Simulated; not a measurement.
# Li_Si in SiC (F-43m), charge +1, part 2 of 2

How does the lattice of SiC (F-43m) respond to Li_Si at charge +1, and which states lie at the filling edge? The model is a cell of 54 host atoms with 1 Si taken out and 1 Li put in.

Plane-wave PAW DFT, r2SCAN; relaxation and single points of a defect supercell at fixed charge in a uniform background.

So far: The starting structure; Relaxation, r2SCAN.

**3. Single point on the relaxed structure**

Level of this step: plane-wave PAW DFT, r2SCAN; single point of a charged defect supercell on the structure relaxed with r2SCAN; PAW set soft_1.

This run also reports how far each state near the gap is spread, and the spin density at the nuclei.

Contents of qp1_M2.point/input.yaml:

```yaml
crystal:
  checkpoint: "../qp1_M2.relax.run"
  host: checkpoint
total_charge: 1
basis:
  ecutwfc: 500
  xc_grid: 2
hamiltonian:
  xc: r2scan
  pseudopotentials: { kind: paw, paw: { folder: soft_1 } }
kpoints:
  mp_grid: { grid: [2, 2, 2], shift: [0.5, 0.5, 0.5] }
magnetization:
  spin_polarized: true
  initial_magnetization: 2
  spin_locking: { lock_magnetization: hard }
scf:
  occupations: { method: fixed }
  max_iter: 100
output:
  forces: true
  eigenvalues: true
  charged_corrections:
    epsilon: 7.06
    static_epsilon: 10.43
    defect_position: [0.333333, 0.666667, 0.666667]
  eigenstates: { localisation: true }
  populations: true
  efg: {}
checkpoint:
  read: "../qp1_M2.relax.run"
  write: "../qp1_M2.point.run"
  compress: false
  write_wavefunctions: false
  write_every: 100000
```

Command:

```console
$ dft run input.yaml --threads 4 --pin off --max-ram 7536MiB --backend cpu --events-out ev --progress --plain --runs-dir out
```

Numbers of over 12 decimals in the logs are rounded to 6 here.

Log:

```text
[...]
crystal.checkpoint: the structure is that of <dir>, a `relax` run, at its step 6: its result, under r2scan at a charge of 1 e; 54 atoms read, 0 with a starting moment; crystal.structure_sha256 for this input is
[...]
Crystal: 54 atoms, lattice volume = 558.142 Å³
Basis set: ecut = 500 eV, 14163 PW (Γ), exchange–correlation on 144×144×144 points (8 copies of the dense FFT grid, shifted against one another)
Bands: 162, of which v1, the nominal top of the filled ones, is band 107 counted from 1 (106 counted from 0)
Symmetry: 1 space group operations
[...]
k-points: 4 of 8 (time reversal used)
[...]
Stability of the state it starts from, as read at its close in the collinear treatment: not read, because the mixer in use, unlike msr1, does not test its closes by its own steps (another_mixer); its run was given moments
Starting moments: Σ|m| = 2 μB on 54 of 54 sites; this step starts from the density that it was given
[...]
SCF iter   1: F=—  HF=-23635.868618 eV  |F-HF|=—  |Δ(HF+E_count)|=         —  Δρ=9.86e-7 (↑9.65e-7 ↓9.86e-7)  dr2=1.47e-8  dr2_τ=6.59e-11  dr2_m=2.68e-11  M=2.000 μB ∫|m|=3.382 μB  β_m=1.20  ethr=2.17e-11  ⟨swp⟩=3.5  Hψ=3048  notcnv=0
[...]
SCF iter   2: F=-23635.868618 eV  HF=-23635.868618 eV  |F-HF|=2.99e-9  |Δ(HF+E_count)|=   2.47e-9  Δρ=7.39e-7 (↑7.29e-7 ↓7.39e-7)  dr2=8.30e-9  dr2_τ=3.75e-11  dr2_m=3.57e-12  M=2.000 μB ∫|m|=3.382 μB  ethr=6.86e-12  ⟨swp⟩=2.0  Hψ=2184  notcnv=0
SCF 1 converged in 2 iterations: F = -23635.868618 eV  dr2 = 8.30e-9
[...]
this state was not tested for a lower state beside it, because the mixer in use, unlike msr1, does not test its closes by its own steps (another_mixer; see scf.mixing.algorithm and scf.lower_state_search)
SCF converged after 2 iterations
Magnetization: 2.0000 μB (108.0000 up, 106.0000 down)
Absolute magnetization: 3.3918 μB (∫|ρ↑−ρ↓|, with the PAW one-centre terms)
[...]
Per-site moments (μB) at R_I (Å): [(7.168284045853131e-6, 0.777441), (-0.00101445, 0.776703), (-2.320946258954202e-5, 0.777394), [... 51 left out ...]
Free energy (F): -23635.868618 eV
[...]
Internal energy: -23635.868618 eV  (E = F + TS)
E sigma→0 (E₀):  -23635.868618 eV
Fermi energy:    9.095950 (↑ 9.095950, ↓ 8.889583) eV
[...]
--- Forces (eV/Å), atoms counted from 1 ---
  atom   1  Si     0.00012726     0.00061214     0.00081815
  atom   2  C     -0.00052361    -0.00078321    -0.00104345
  [... 15 atoms left out ...]
  atom  18  C     -0.00043583     0.00058624    -0.00002411
  [... 2 atoms left out ...]
  atom  21  Si    -0.00016277     0.00005191     0.00180416
  [... 1 atom left out ...]
  atom  23  Si     0.00032606     0.00092266    -0.00132588
  [... 6 atoms left out ...]
  atom  30  C      0.00073387     0.00193639     0.00059122
  [... 3 atoms left out ...]
  atom  34  C     -0.00039335     0.00295094    -0.00170721
  atom  35  Li     0.00150541    -0.00499973    -0.00000958
  atom  36  C     -0.00312688     0.00241232     0.00206366
  [... 10 atoms left out ...]
  atom  47  Si     0.00096041    -0.00248104    -0.00064900
  [... 3 atoms left out ...]
  atom  51  Si    -0.00081805    -0.00301820     0.00082673
  [... 1 atom left out ...]
  atom  53  Si    -0.00245964    -0.00369239    -0.00482798
  [... 1 atom left out ...]
  max |Σ_I F_I| component: 3.29e-3 eV/Å
--- PAW observables at the nuclei: V_zz in 10²¹ V/m², potentials from the cell's mean, atoms counted from 1 ---
  [... 34 lines on atoms farther from the defect left out ...]
  atom  18  C  V_zz =    +4.810528   η = 0.0163   by run symmetry: allowed
            electrostatic potential = -417.611898 V   contact ρ = 867.236943 e/Å³   contact ρ_s (e/Å³): all electrons -0.234565, valence -0.546563
  [... 4 lines on atoms farther from the defect left out ...]
  atom  21  Si V_zz =    -0.885699   η = 0.9618   by run symmetry: allowed
[...]
atom  23  Si V_zz =    +0.911115   η = 0.9689   by run symmetry: allowed
[...]
atom  30  C  V_zz =    +3.425951   η = 0.0388   by run symmetry: allowed
[...]
atom  34  C  V_zz =    +3.428106   η = 0.0391   by run symmetry: allowed
[...]
atom  35  Li V_zz =    +0.086782   η = 0.1047   by run symmetry: allowed
[...]
atom  36  C  V_zz =    +3.446621   η = 0.0441   by run symmetry: allowed
[...]
atom  47  Si V_zz =    +1.329276   η = 0.5259   by run symmetry: allowed
[...]
atom  51  Si V_zz =    +1.334645   η = 0.5223   by run symmetry: allowed
[...]
atom  53  Si V_zz =    +1.480072   η = 0.3706   by run symmetry: allowed
[...]
--- Charged-cell corrections in eV (Makov–Payne, q = +1.000 e, ε = 7.060 of the electrons, 10.430 with the ions) ---
[...]
E_corr1          = +0.357746  (monopole, q²α_M/2εL)
  F Makov-Payne    = n/a  (the rows are of the electrons' constant alone; dft place-levels tells what screens the charge)
[...]
--- Band table (eV; the first three rows and the last of 8) ---
[...]
[... further k-points left out ...]
--- Löwdin populations: 54 sites ---
  site symbol       q [e]    m [muB]
     0     Si      2.9305    -0.0002
     1      C      4.9577    -0.0017
  [... 15 atoms left out ...]
    17      C      4.7986    -0.4989
  [... 2 atoms left out ...]
    20     Si      2.9404    -0.0248
  [... 1 atom left out ...]
    22     Si      2.9399    -0.0239
  [... 6 atoms left out ...]
    29      C      4.8521     0.7045
  [... 3 atoms left out ...]
    33      C      4.8519     0.7043
    34     Li      2.2478     0.0379
    35      C      4.8542     0.6899
  [... 10 atoms left out ...]
    46     Si      2.9455    -0.0329
  [... 3 atoms left out ...]
    50     Si      2.9456    -0.0329
  [... 1 atom left out ...]
    52     Si      2.9446    -0.0321
  [... 1 atom left out ...]
  spilling = 0.010066 (of n_electrons = 214.000000)
```

Run time: 60 s. Hardware: 4 threads of Intel Xeon Platinum 8259CL at 2.50GHz (Skylake/Cascade Lake), shared host; peak memory 2.8 GiB.

From eigenstates.tsv, first k-point; energies on the run's zero. The participation number counts the atoms that a state is spread over, of 54; bands count from 0.

```csv
spin,band,energy (eV),occupation,participation,largest share on,share
down,100,8.296,1.00,35.4,C42,0.05
down,101,8.306,1.00,35.3,C10,0.05
down,102,8.437,1.00,37.0,C36,0.05
down,103,8.442,1.00,36.4,C28,0.05
down,104,8.876,1.00,34.1,C10,0.05
down,105,8.890,1.00,34.7,C10,0.05
down,106,9.682,0.00,11.4,C18,0.18
down,107,10.277,0.00,8.1,C36,0.28
down,108,10.600,0.00,6.2,C34,0.27
down,109,12.143,0.00,49.0,Si9,0.03
down,110,12.152,0.00,48.4,Si9,0.03
up,102,8.338,1.00,33.5,C16,0.06
up,103,8.385,1.00,36.7,C28,0.05
up,104,8.658,1.00,14.0,C36,0.21
up,105,8.666,1.00,25.8,C34,0.09
up,106,8.875,1.00,35.4,C22,0.05
up,107,9.096,1.00,23.7,C30,0.10
up,108,10.067,0.00,4.5,C18,0.44
up,109,12.079,0.00,49.4,Si9,0.03
up,110,12.143,0.00,48.7,Si9,0.03
up,111,12.148,0.00,48.5,Si9,0.03
up,112,12.858,0.00,45.6,Si17,0.04
```

Under r2SCAN at the first k-point of a 2×2×2 shifted mesh, the highest filled state is spin up, spread over 24 of 54 atoms, and the lowest empty one, 0.59 eV above it, is spin down, spread over 11 of 54 atoms.

Valence electrons by atom (Löwdin), nearest atoms first, with the excess over far atoms of the same element, which can also hold differences between inequivalent host sites (the log counts sites from 0):

```csv
atom,distance from the centre (Å),electrons,excess
Li35,0.07,2.248,-
C36,2.10,4.854,-0.089
C34,2.10,4.852,-0.092
C30,2.11,4.852,-0.091
C18,2.13,4.799,-0.145
Si53,3.09,2.945,0.014
Si51,3.09,2.946,0.015
Si47,3.09,2.946,0.015
```

The largest moments in the atoms' spheres: C30 0.36, C34 0.36, C36 0.36, C18 -0.24, C24 0.08, C32 0.08 μB.

Isotropic hyperfine couplings from the contact spin densities (Fermi contact term with core polarisation, no dipolar part), the largest:

```csv
atom,isotope,distance from the centre (Å),contact spin density (e/Å³),A (MHz)
Li35,7Li,0.07,0.404,51.9
C36,13C,2.10,0.535,44.5
C34,13C,2.10,0.512,42.7
C30,13C,2.11,0.512,42.7
C18,13C,2.13,-0.235,-19.5
Si47,29Si,3.09,-0.284,18.7
Si51,29Si,3.09,-0.284,18.7
Si53,29Si,3.09,-0.277,18.2
C32,13C,4.75,0.192,16.0
C24,13C,4.75,0.192,16.0
```

From the caveats of place-levels on the r2SCAN run of this state at a 2×2×2 shifted mesh, each cut to its opening words:

- charge +1 (2 μB): its alignment with the host at atomic sites is doubtful: the mean over the far sites moves by -0.1613 eV from their farther parts to their nearer, more than [...]
- charge +1 (2 μB): flagged: stability check not made

**4. What came out**

- charge: +1
- total moment: 2.00 μB, locked in the input
- energy gained in the first finished relaxation of this state as set up: 2.89 eV, from the randomly displaced start
- largest displacement from the ideal sites: 0.25 Å
- neighbours of Li35: C 2.08, C 2.08, C 2.09, C 2.21, Si 3.03, Si 3.03, Si 3.03, Si 3.09 Å
- move of Li35 off its site: 0.07 Å
- highest filled state at the first k-point: spin up, spread over 24 of 54 atoms
- lowest empty state at the first k-point: 0.59 eV above it, spin down, spread over 11 of 54 atoms
- largest moment in an atom's sphere: 0.36 μB on C30; 2 others come within a tenth of that
- largest contact hyperfine coupling: 52 MHz (7Li, Li35)

In words: At charge +1 the cell relaxes by 2.89 eV from its start (a figure that depends in part on that start) in its first finished relaxation; after the last one (r2SCAN) atoms stand up to 0.25 Å from the ideal sites; at the first k-point the highest filled state is spread over 24 of 54 atoms and the lowest empty one lies 0.59 eV above it. place-levels (r2SCAN) holds charge +1 at 2 μB (lowest) and 0 μB (0.04 eV over the lowest), and puts (+1/0) at 0.02 eV above the valence top, with a gap of 1.71 eV. The energy fell by 2.891 eV from the randomly displaced start; against the sites as typed, C18 ends farthest off, by 0.25 Å, once the mean shift is taken out. Against a neutral run at the same places, place-levels reads the difference in charge as narrow (1.13 Å where it is widest against the cell, wide from 1.31 Å); the carrier so read can be that of either run. Keep in mind: r2SCAN makes the gap too small and tends to spread out bound carriers.

[Logs are printed without paths, hosts, clocks, repeated set-up lines and the standing remarks that a program may print on its own settings, such as how far it seeks lower states.]

[Hosts, paths, dates, database ids (printed as entryN), source tags and the programs' standing remarks are cut or masked in the printed files.]

[A defect's name tells the site on which it was built; relaxed atoms can leave that site.]

[For some hosts the program warned that the k-mesh of the response run may be too coarse for force constants and the static dielectric constant; such warnings are not shown here.]
